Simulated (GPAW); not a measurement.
# Optical response of AlP, part 2 of 2

Wanted: where AlP starts to absorb, how strongly, and its refractive index. The cell comes from an older database entry, whose edges can differ from later determinations, mostly by under a per cent.

GPAW 26.7.0; DFT, PBE, plane-wave PAW (GPAW data sets), scalar-relativistic, RPA, optical limit.

So far. Step 2 (Ground state): There is a gap, 1.57 eV on this mesh (points off the mesh can give less), so no carriers' term is needed.

The database entry behind the starting cell differs from later determinations by our own check (0.1 to 0.3 % short, probably kX units), so it need not match the best structure at ambient conditions.

## Step 4: Dielectric function, RPA (continued)

Some rows of df_x.csv (energy; Re and Im without local fields; Re and Im with them):

```text
0.000000, 8.632540, -0.000000, 7.504543, -0.000000
0.619237, 8.756726, 0.082368, 7.605232, 0.066748
1.279498, 9.196877, 0.193285, 7.961530, 0.156241
1.984998, 10.176199, 0.390661, 8.751390, 0.314271
2.740552, 12.400450, 0.918858, 10.533999, 0.733851
3.551683, 18.909295, 5.151460, 15.653043, 4.107831
4.424758, 11.499339, 25.929473, 11.191370, 19.543152
5.367152, -2.028073, 13.326334, -1.109470, 10.690103
6.387465, -5.877327, 7.824779, -3.946835, 7.530142
7.495775, -3.940203, 3.976961, -2.769491, 3.890732
8.703980, -3.105651, 2.363068, -2.237560, 2.640256
10.026223, -2.088026, 1.392894, -1.560395, 1.724103
11.479449, -1.275414, 0.698524, -1.095266, 0.953928
13.084136, -0.653380, 0.443937, -0.527304, 0.567399
14.865263, -0.242991, 0.303963, -0.126852, 0.374960
16.853625, 0.015986, 0.183378, 0.117992, 0.307851
19.087623, 0.236789, 0.099119, 0.255204, 0.210919
21.615770, 0.431626, 0.063542, 0.443442, 0.115517
24.500258, 0.564136, 0.038963, 0.575166, 0.085566
27.822136, 0.667586, 0.025890, 0.642866, 0.077511
31.689054, 0.748136, 0.017729, 0.729043, 0.025681
```

Values under the direct gap are tails of Lorentzian lines. Im ε, E ∥ x against photon energy; read off at these points:

photon energy (eV), Im ε, E ∥ x and a bar:
```
      0.0        0.0 
      1.0        0.1 
      2.0        0.3 
      3.0        1.1 ##
      4.0       11.5 #################
      4.5       20.6 ##############################
      5.0       15.2 ######################
      6.0        8.7 #############
      7.0        5.3 ########
      8.0        3.4 #####
      9.0        2.3 ###
     10.0        1.7 ###
     11.0        1.2 ##
     12.0        0.8 #
     13.0        0.6 #
     14.0        0.4 #
     15.0        0.4 #
     16.0        0.3 
     17.0        0.3 
     18.0        0.2 
     19.0        0.2 
     20.0        0.1 
     21.0        0.1 
     22.0        0.1 
     23.0        0.1 
     24.0        0.1 
     25.0        0.1 
     26.0        0.1 
     27.0        0.1 
     28.0        0.1 
     29.0        0.0 
     30.0        0.0 
     31.0        0.0 
     32.0        0.0 
     33.0        0.0 
     34.0        0.0 
     35.0        0.0 
     36.0        0.0
```

Re ε, E ∥ x against photon energy:

photon energy (eV), Re ε, E ∥ x and a bar from the least value:
```
        0        7.5 #################
        1        7.8 #################
        2        8.8 ###################
        3       11.6 #######################
        4       16.1 ##############################
        5       -1.3 ###
        6       -2.6 #
        7       -3.3 
        8       -2.5 #
        9       -2.0 ##
       10       -1.6 ###
       11       -1.3 ###
       12       -0.9 ####
       13       -0.6 ####
       14       -0.4 ####
       15       -0.1 #####
       16        0.0 #####
       17        0.1 #####
       18        0.2 #####
       19        0.3 #####
       20        0.3 ######
       21        0.4 ######
       22        0.5 ######
       23        0.5 ######
       24        0.6 ######
       25        0.6 ######
       26        0.6 ######
       27        0.6 ######
       28        0.6 ######
       29        0.7 ######
       30        0.7 ######
       31        0.7 ######
       32        0.7 ######
       33        0.8 ######
       34        0.8 ######
       35        0.8 ######
       36        0.8 ######
```

Values under the direct gap are tails of Lorentzian lines. Table of Im ε, E ∥ x by photon energy; read off at these points:

| photon energy (eV) | without local fields | with local fields |
| --- | --- | --- |
| 0.0 | 0 | 0 |
| 1.0 | 0.141 | 0.114 |
| 2.0 | 0.397 | 0.319 |
| 3.0 | 1.36 | 1.08 |
| 4.0 | 15.0 | 11.5 |
| 4.5 | 26.5 | 20.6 |
| 5.0 | 17.6 | 15.2 |
| 6.0 | 10.3 | 8.74 |
| 7.0 | 5.60 | 5.35 |
| 8.0 | 3.36 | 3.41 |
| 9.0 | 2.03 | 2.31 |
| 10.0 | 1.41 | 1.73 |
| 11.0 | 0.851 | 1.16 |
| 12.0 | 0.592 | 0.824 |
| 13.0 | 0.434 | 0.563 |
| 14.0 | 0.283 | 0.395 |
| 15.0 | 0.301 | 0.376 |
| 16.0 | 0.227 | 0.329 |
| 17.0 | 0.183 | 0.313 |
| 18.0 | 0.125 | 0.243 |
| 19.0 | 0.104 | 0.214 |
| 20.0 | 0.0747 | 0.138 |
| 21.0 | 0.0695 | 0.134 |
| 22.0 | 0.0612 | 0.114 |
| 23.0 | 0.0475 | 0.106 |
| 24.0 | 0.0403 | 0.0870 |
| 25.0 | 0.0400 | 0.0901 |
| 26.0 | 0.0246 | 0.102 |
| 27.0 | 0.0255 | 0.0719 |
| 28.0 | 0.0249 | 0.0745 |
| 29.0 | 0.0208 | 0.0488 |
| 30.0 | 0.0206 | 0.0379 |
| 31.0 | 0.0172 | 0.0260 |
| 32.0 | 0.0172 | 0.0248 |
| 33.0 | 0.0162 | 0.0205 |
| 34.0 | 0.0134 | 0.0165 |
| 35.0 | 0.0136 | 0.0141 |
| 36.0 | 0.0132 | 0.0139 |

Values under the direct gap are tails of Lorentzian lines. Table of loss function −Im 1/ε at q → 0, E ∥ x by energy loss; read off at these points:

energy loss (eV), loss function −Im 1/ε at q → 0, E ∥ x and a bar:
```
      0.0       0.00 
      2.0       0.00 
      4.0       0.03 
      6.0       0.11 #
      8.0       0.19 ##
     10.0       0.32 ###
     12.0       0.54 #####
     14.0       1.29 ############
     16.0       3.03 #############################
     16.3       3.13 ##############################
     17.6       3.01 #############################
     18.0       2.79 ###########################
     20.0       1.08 ##########
     22.0       0.50 #####
     24.0       0.28 ###
     26.0       0.28 ###
     28.0       0.18 ##
     30.0       0.08 #
     32.0       0.05 
     34.0       0.03 
     36.0       0.02
```

The refractive index n and extinction k by photon energy:

| photon energy (eV) | n | k |
| --- | --- | --- |
| 0 | 2.74 | 0 |
| 2 | 2.96 | 0.0538 |
| 4 | 4.24 | 1.36 |
| 6 | 1.81 | 2.42 |
| 8 | 0.929 | 1.83 |
| 10 | 0.620 | 1.40 |
| 12 | 0.398 | 1.04 |
| 14 | 0.287 | 0.687 |
| 16 | 0.414 | 0.398 |
| 18 | 0.481 | 0.252 |
| 20 | 0.587 | 0.118 |
| 22 | 0.688 | 0.0832 |
| 24 | 0.746 | 0.0583 |
| 26 | 0.776 | 0.0655 |
| 28 | 0.803 | 0.0464 |
| 30 | 0.830 | 0.0228 |
| 32 | 0.857 | 0.0145 |
| 34 | 0.877 | 0.00939 |
| 36 | 0.894 | 0.00780 |

Optical constants at common wavelengths, from n + ik = √ε:

| wavelength (nm) | n | k | R (%) | 1/α |
| --- | --- | --- | --- | --- |
| 1550 | 2.77 | 0.016 | 22.0 | 7.7 µm |
| 532 | 3.07 | 0.073 | 25.8 | 578 nm |
| 450 | 3.26 | 0.115 | 28.1 | 311 nm |
| 405 | 3.46 | 0.174 | 30.5 | 185 nm |
| 365 | 3.80 | 0.340 | 34.4 | 85 nm |
| 248 | 2.64 | 2.882 | 51.0 | 6.8 nm |
| 193 | 1.47 | 2.470 | 51.9 | 6.2 nm |

Below the direct gap, k and the depth come from the tails of the Lorentzian lines, not from transitions.

Rows near the edge hang on the gap, which this functional as a rule makes too small, and phonon-assisted absorption is left out.

## Step 5: Outcome

```yaml
electronic_dielectric_constant_eps_infinity_mean_over_x_y_and_z_by_symmetry_where_fewer_were_run_rpa: 7.50
main_peak_of_im_epsilon_first_axis: 4.53 eV
centre_of_weight_of_the_strongest_loss_peak_in_the_window_first_axis: 16.7 eV
```

**Reading.** At this level (PBE, RPA) AlP has ε∞ = 7.50 and n = 2.77 at 1550 nm, and Im ε peaks at 4.5 eV. On the mesh the gap is 1.60 eV and the least direct gap 3.34 eV, so on this mesh the band edges lie at different points. Local fields change the static value along x from 8.63 to 7.50 (-13 %). Excitons and phonon-assisted transitions are missing; PBE gaps are as a rule too small, which pulls the onset down and ε∞ up. The sum runs over mesh points, so small or evenly spaced maxima can still be ripples of the mesh.

Wall times of the underlying runs (GPAW, PBE, AlP, 2 atoms, cutoff 500 eV), all on 1 thread of Arm Neoverse V1, shared host:

| run | k-mesh | local-field cutoff | wall time |
| --- | --- | --- | --- |
| SCF | 8×8×8 | – | 4.5 s |
| states at fixed density | 15×15×15 | – | 1.9 min |
| dielectric function | 15×15×15 | 60 eV | 8.7 s |

Each time is that of one step. Some steps read the files of earlier runs, which need not all be listed here.

[Machine, clock and banner lines and Python warnings are left out of the logs.]

[Logs are printed without paths, hosts, clocks, repeated set-up lines and the standing remarks that a program may print on its own settings, such as how far it seeks lower states.]

[Hosts, paths, dates, database ids (printed as entryN), source tags and the programs' standing remarks are cut or masked in the printed files.]
